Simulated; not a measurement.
# One crystal, many levels of theory: ZrBrN (layers cut from the bulk crystal)

Wanted: a ladder of band gaps for ZrBrN (layers cut from the bulk crystal), from density functionals to G0W0.

Main program and level: unnamed code; density functionals, hybrids and G0W0, plane waves, PAW.

Most raw output is cut from this account.

## Step 1: The structure

The cell holds 6 atoms: 2 Br, 2 Zr and 2 N. Cell: a = 3.635 Å, b = 3.635 Å, c = 36.300 Å, α = 90.0°, β = 90.0°, γ = 120.0°. It derives from ZrBrN. Vacuum lies along c.

The structure was relaxed with PBE-D3(BJ). At the settings of the band run the largest force is still 0.12 eV/Å. The runs that relaxed it are not among those shown. The default PAW set here is soft_2. Its files were made with PBE. The Coulomb interaction is cut off across the vacuum.

## Step 2: PBE on the 6×6×1 mesh

Levels along a band path and on the mesh show where this functional puts the band edges.

This step: DFT, PBE, plane waves, PAW.

input.yaml reads:

```yaml
crystal:
  lattice:
    - [3.6348908642, 1.0e-10, 0.0]
    - [-1.8174454322, 3.1479078283, 0.0]
    - [0.0, 0.0, 36.3]
  atoms:
    - { symbol: Br, position: [0.6076301933, 0.3923698067, 0.4095455104] }
    - { symbol: Zr, position: [0.9409635267, 0.0590364733, 0.4642049077] }
    - { symbol: "N", position: [0.27429686, 0.72570314, 0.4761187423] }
    - { symbol: "N", position: [0.9409635267, 0.0590364733, 0.5238812577] }
    - { symbol: Zr, position: [0.27429686, 0.72570314, 0.5357950923] }
    - { symbol: Br, position: [0.6076301933, 0.3923698067, 0.5904544896] }
  periodic: [true, true, false]
kpoints:
  mp_grid: { grid: [6, 6, 1] }
  band_path:
    path:
      - [0, 0, 0]
      - [0.5, 0, 0]
      - [0.3333333333333, 0.3333333333333, 0]
      - [0, 0, 0]
    npoints: 10
hamiltonian:
  xc: pbe
scf:
  occupations: { method: fermi_dirac, width: 0.02 }
  n_extra_bands: 6
output:
  eigenvalues: true
  forces: true
  stress: true
  write_density: true
  write_potential: true
  elf: true
  volumetric_format: npy
```

Started as:

```bash
dft run input.yaml --threads 4 --pin off --max-ram 17510MiB --backend cpu --events-out ev --progress --plain --runs-dir out
```

Wall time 5.1 s (4 threads of Arm Neoverse V1, shared host); peak memory 0.79 GiB.

Numbers from this step:

| Property | Result |
| --- | --- |
| filled bands | 24 |
| gap | 1.660 eV |
| valence top at | k = (0.033, 0.033, 0.000) |
| conduction bottom at | K |
| least direct gap | 2.049 eV |
| cell height | 36.3 Å |
| thickness between outer atoms | 6.567 Å |
| ionisation potential (top face) | 6.269 eV |
| electron affinity (top face) | 4.609 eV |

Over mesh and path the gap is 1.660 eV, from k = (0.033, 0.033, 0.000) to k = (0.333, 0.333, 0.000). The least direct gap found is 2.049 eV, at k = (0.333, 0.333, 0.000). On the 6×6×1 mesh alone the same run gives 1.694 eV, so that mesh misses an edge of PBE: 1.694 − 1.660 = +0.034 eV. The program's warnings for this run: xc potential rough in thin density.

## Step 3: PBE+SOC on the 6×6×1 mesh

This run has two-component orbitals with spin-orbit coupling.

This step: DFT, PBE with spin-orbit coupling, plane waves, PAW.

input.yaml, as its differences from that of step 2:

```diff
@@ -17,7 +17,7 @@
     path:
-      - [0, 0, 0]
-      - [0.5, 0, 0]
-      - [0.3333333333333, 0.3333333333333, 0]
-      - [0, 0, 0]
-    npoints: 10
+      - [0.0, 0.0, 0.0]
+      - [0.5, 0.0, 0.0]
+      - [0.3333333333, 0.3333333333, 0.0]
+      - [0.0333333333, 0.0333333333, 0.0]
+    npoints: 1
 hamiltonian:
@@ -25,4 +25,7 @@
 scf:
-  occupations: { method: fermi_dirac, width: 0.02 }
-  n_extra_bands: 6
+  occupations: { method: fixed }
+  n_extra_bands: 12
+magnetization:
+  noncollinear: true
+  spin_orbit: true
 output:
```

Run time: 23 s. Hardware: 4 threads; peak memory 1.9 GiB.

This step gave:

```
gap                             : 1.640 eV
valence top at                  : k = (0.033, 0.033, 0.000)
conduction bottom at            : K
least direct gap                : 2.048 eV
cell height                     : 36.3 Å
thickness between outer atoms   : 6.567 Å
ionisation potential (top face) : 6.244 eV
electron affinity (top face)    : 4.604 eV
```

Over mesh and listed points the gap is 1.640 eV, from k = (0.033, 0.033, 0.000) to k = (0.333, 0.333, 0.000). The least direct gap found is 2.048 eV, at k = (0.333, 0.333, 0.000). On the 6×6×1 mesh alone the same run gives 1.677 eV, so that mesh misses an edge of PBE+SOC: 1.677 − 1.640 = +0.037 eV. PBE+SOC against PBE: 1.640 − 1.660 = −0.020 eV, with the same mesh, set of files (read in its fully relativistic form for the spin-orbit run) and cutoff, and both edges at the same k points. The spin-orbit run sees mesh and listed points alone, so its gap is an upper bound: the coupling can move an edge off these points, and the change over the zone, its sign included where it is small, is not known.

## Step 4: HSE06 on the 6×6×1 mesh

HSE06 mixes in a quarter of exact exchange at short range.

This step: DFT, HSE06, plane waves, PAW.

input.yaml, as its differences from that of step 3:

```diff
@@ -23,16 +23,7 @@
 hamiltonian:
-  xc: pbe
+  xc: hse06
 scf:
   occupations: { method: fixed }
-  n_extra_bands: 12
-magnetization:
-  noncollinear: true
-  spin_orbit: true
+  n_extra_bands: 6
 output:
   eigenvalues: true
-  forces: true
-  stress: true
-  write_density: true
-  write_potential: true
-  elf: true
-  volumetric_format: npy
```

The job ended after 2.2 min (4 threads; peak memory 6.6 GiB).

This step gave:

| Item | Value |
| --- | --- |
| gap | 2.576 eV |
| valence top at | k = (0.033, 0.033, 0.000) |
| conduction bottom at | K |
| least direct gap | 3.073 eV |
| ionisation potential (top face) | 6.998 eV |
| electron affinity (top face) | 4.422 eV |
| exact-exchange fraction | 0.25 |

Over mesh and listed points the gap is 2.576 eV, from k = (0.033, 0.033, 0.000) to k = (0.333, 0.333, 0.000). The least direct gap found is 3.073 eV, at k = (0.333, 0.333, 0.000). On the 6×6×1 mesh alone the same run gives 2.605 eV, so that mesh misses an edge of HSE06: 2.605 − 2.576 = +0.029 eV. HSE06 against PBE: 2.576 − 1.660 = +0.916 eV, with the same mesh, files and cutoff, and both edges at the same k points.

## Step 5: G0W0@PBE, 6×6×1 mesh, 284 empty bands, screening to 45 eV

G0W0 replaces the xc potential by a self-energy built once from the orbitals of the start. Levels are corrected in the window of bands that the input names, at points of the mesh.

This step: G0W0 on PBE, plane waves, PAW.

input.yaml, as its differences from that of step 4:

```diff
@@ -15,15 +15,12 @@
   mp_grid: { grid: [6, 6, 1] }
-  band_path:
-    path:
-      - [0.0, 0.0, 0.0]
-      - [0.5, 0.0, 0.0]
-      - [0.3333333333, 0.3333333333, 0.0]
-      - [0.0333333333, 0.0333333333, 0.0]
-    npoints: 1
 hamiltonian:
-  xc: hse06
+  xc: pbe
 scf:
   occupations: { method: fixed }
-  n_extra_bands: 6
-output:
-  eigenvalues: true
+  convergence: { dr2_threshold: 1.0e-10 }
+gw:
+  n_empty_bands: 284
+  ecut_chi: 45.0
+  qp_bands: [v2, c2]
+  qp_kpoints: band_edges
+  screening: { model: contour_deformation }
```

The job ended after 92 s (4 threads; peak memory 1.9 GiB).

This step gave:

| Quantity | Value |
| --- | --- |
| bands summed | 308 |
| plane waves in the screening matrix | 237 |
| G0W0 gap over the corrected points | 2.891 eV |
| k of the valence top | 0, 0, 0 |
| k of the conduction bottom | 0.3333, 0.3333, 0 |
| starting gap on the mesh | 1.694 eV |
| Z at the valence top | 0.7664 |
| Z at the conduction bottom | 0.7896 |
| least direct G0W0 gap over the corrected points | 3.110 eV |

Over all 7 irreducible mesh points the G0W0 gap is 2.891 eV, from k = Γ to k = (0.333, 0.333, 0.000). The PBE gap of this run on the mesh is 1.694 eV. The two states that bound the G0W0 gap lie that far apart at the start, so the correction of the gap is 2.891 − 1.694 = +1.197 eV.

## Step 6: The ladder

Each gap is the least one over the points named; times are wall times on shared hosts, not benchmarks. A G0W0 time includes the run's own self-consistent start. Runs with listed points see these and the mesh alone, so an edge that moves elsewhere is missed. Rows marked * are further runs, not shown as steps, whose inputs differ from the G0W0 step on the same start in the columns given; solver thresholds can differ too.

```tsv
level	mesh	files, cutoff	bands summed, screening	points	gap (eV)	valence top	conduction bottom	least direct gap (eV)	time
PBE	6×6×1	soft_2 PAW, 420 eV	-	mesh and path	1.660	(0.033, 0.033, 0.000)	(0.333, 0.333, 0.000)	2.049	5.1 s
PBE+SOC	6×6×1	soft_2 PAW, 420 eV	-	mesh and listed points	1.640	(0.033, 0.033, 0.000)	(0.333, 0.333, 0.000)	2.048	23 s
HSE06	6×6×1	soft_2 PAW, 420 eV	-	mesh and listed points	2.576	(0.033, 0.033, 0.000)	(0.333, 0.333, 0.000)	3.073	2.2 min
G0W0@PBE*	6×6×1	soft_2 PAW, 420 eV	141, 25 eV	all 7 irreducible mesh points	3.066	Γ	(0.333, 0.333, 0.000)	3.300	36 s
G0W0@PBE	6×6×1	soft_2 PAW, 420 eV	308, 45 eV	all 7 irreducible mesh points	2.891	Γ	(0.333, 0.333, 0.000)	3.110	92 s
```

## Step 7: Outcome

* PBE, over mesh and path: 1.660 eV
* PBE+SOC, over mesh and listed points: 1.640 eV
* HSE06, over mesh and listed points: 2.576 eV
* G0W0@PBE (308 bands, 6×6×1), over all 7 irreducible mesh points: 2.891 eV
* known limits: finite bands, screening cutoff and k mesh; no spin-orbit coupling in G0W0; screening cutoff under 40 eV in some runs

**Reading.** The rows run from 1.640 eV (PBE+SOC) to 3.066 eV (G0W0@PBE (141 bands, 6×6×1)). They differ in bands and screening cutoff of G0W0 and the points over which the gap was sought as well as in level, so only pairs that share these are like for like. PBE+SOC against PBE: 1.640 − 1.660 = −0.020 eV, with the same mesh, set of files (read in its fully relativistic form for the spin-orbit run) and cutoff, and both edges at the same k points. The spin-orbit run sees mesh and listed points alone, so its gap is an upper bound: the coupling can move an edge off these points, and the change over the zone, its sign included where it is small, is not known. HSE06 against PBE: 2.576 − 1.660 = +0.916 eV, with the same mesh, files and cutoff, and both edges at the same k points. G0W0@PBE (308 bands, 6×6×1) moves the gap of its own start on the mesh by 2.891 − 1.694 = +1.197 eV, between the same two levels. Over mesh and path, PBE puts the valence top at k = (0.033, 0.033, 0.000), where no G0W0 correction was computed. The G0W0 gap over the whole zone is therefore not known from this run; at its settings it can only be equal to or under the 2.891 eV found, and no correction is carried over from another point. For the start itself the gap is 1.660 eV over mesh and path and 1.694 eV on the mesh of the G0W0 run. What spin-orbit coupling does to the G0W0 levels was not computed, so no sum with the G0W0 gap is formed. For G0W0@PBE: from 141 bands and 25 eV to 308 bands and 45 eV the gap moves by 2.891 − 3.066 = −0.175 eV; bands and screening cutoff rise together, so their parts are not told apart. Two runs can't test a law of convergence, so the limit is not known. The G0W0 runs are scalar-relativistic. No pair of G0W0 runs that differ in the mesh alone is shown (6×6×1 is a supercell whose nearest images lie 22 Å apart), so the error from the mesh is not known here. G0W0 is shown with one set of atomic data (soft_2 PAW), so the error from the files is not known here. A screening cutoff under 40 eV is crude: G0W0@PBE with 141 bands at 25 eV.

[Paths, hosts, dates, memory and timing lines, banners, echoed tables and standing remarks are left out of the program output.]

[Logs are printed without paths, hosts, clocks, repeated set-up lines and the standing remarks that a program may print on its own settings, such as how far it seeks lower states.]

[Runs of the session that timed out or met a known fault of the program may be left out.]

[Cells called generated may have been cut or substituted from an entry of the Crystallography Open Database or the Materials Project.]

[Hosts, paths, dates, database ids (printed as entryN), source tags and the programs' standing remarks are cut or masked in the printed files.]
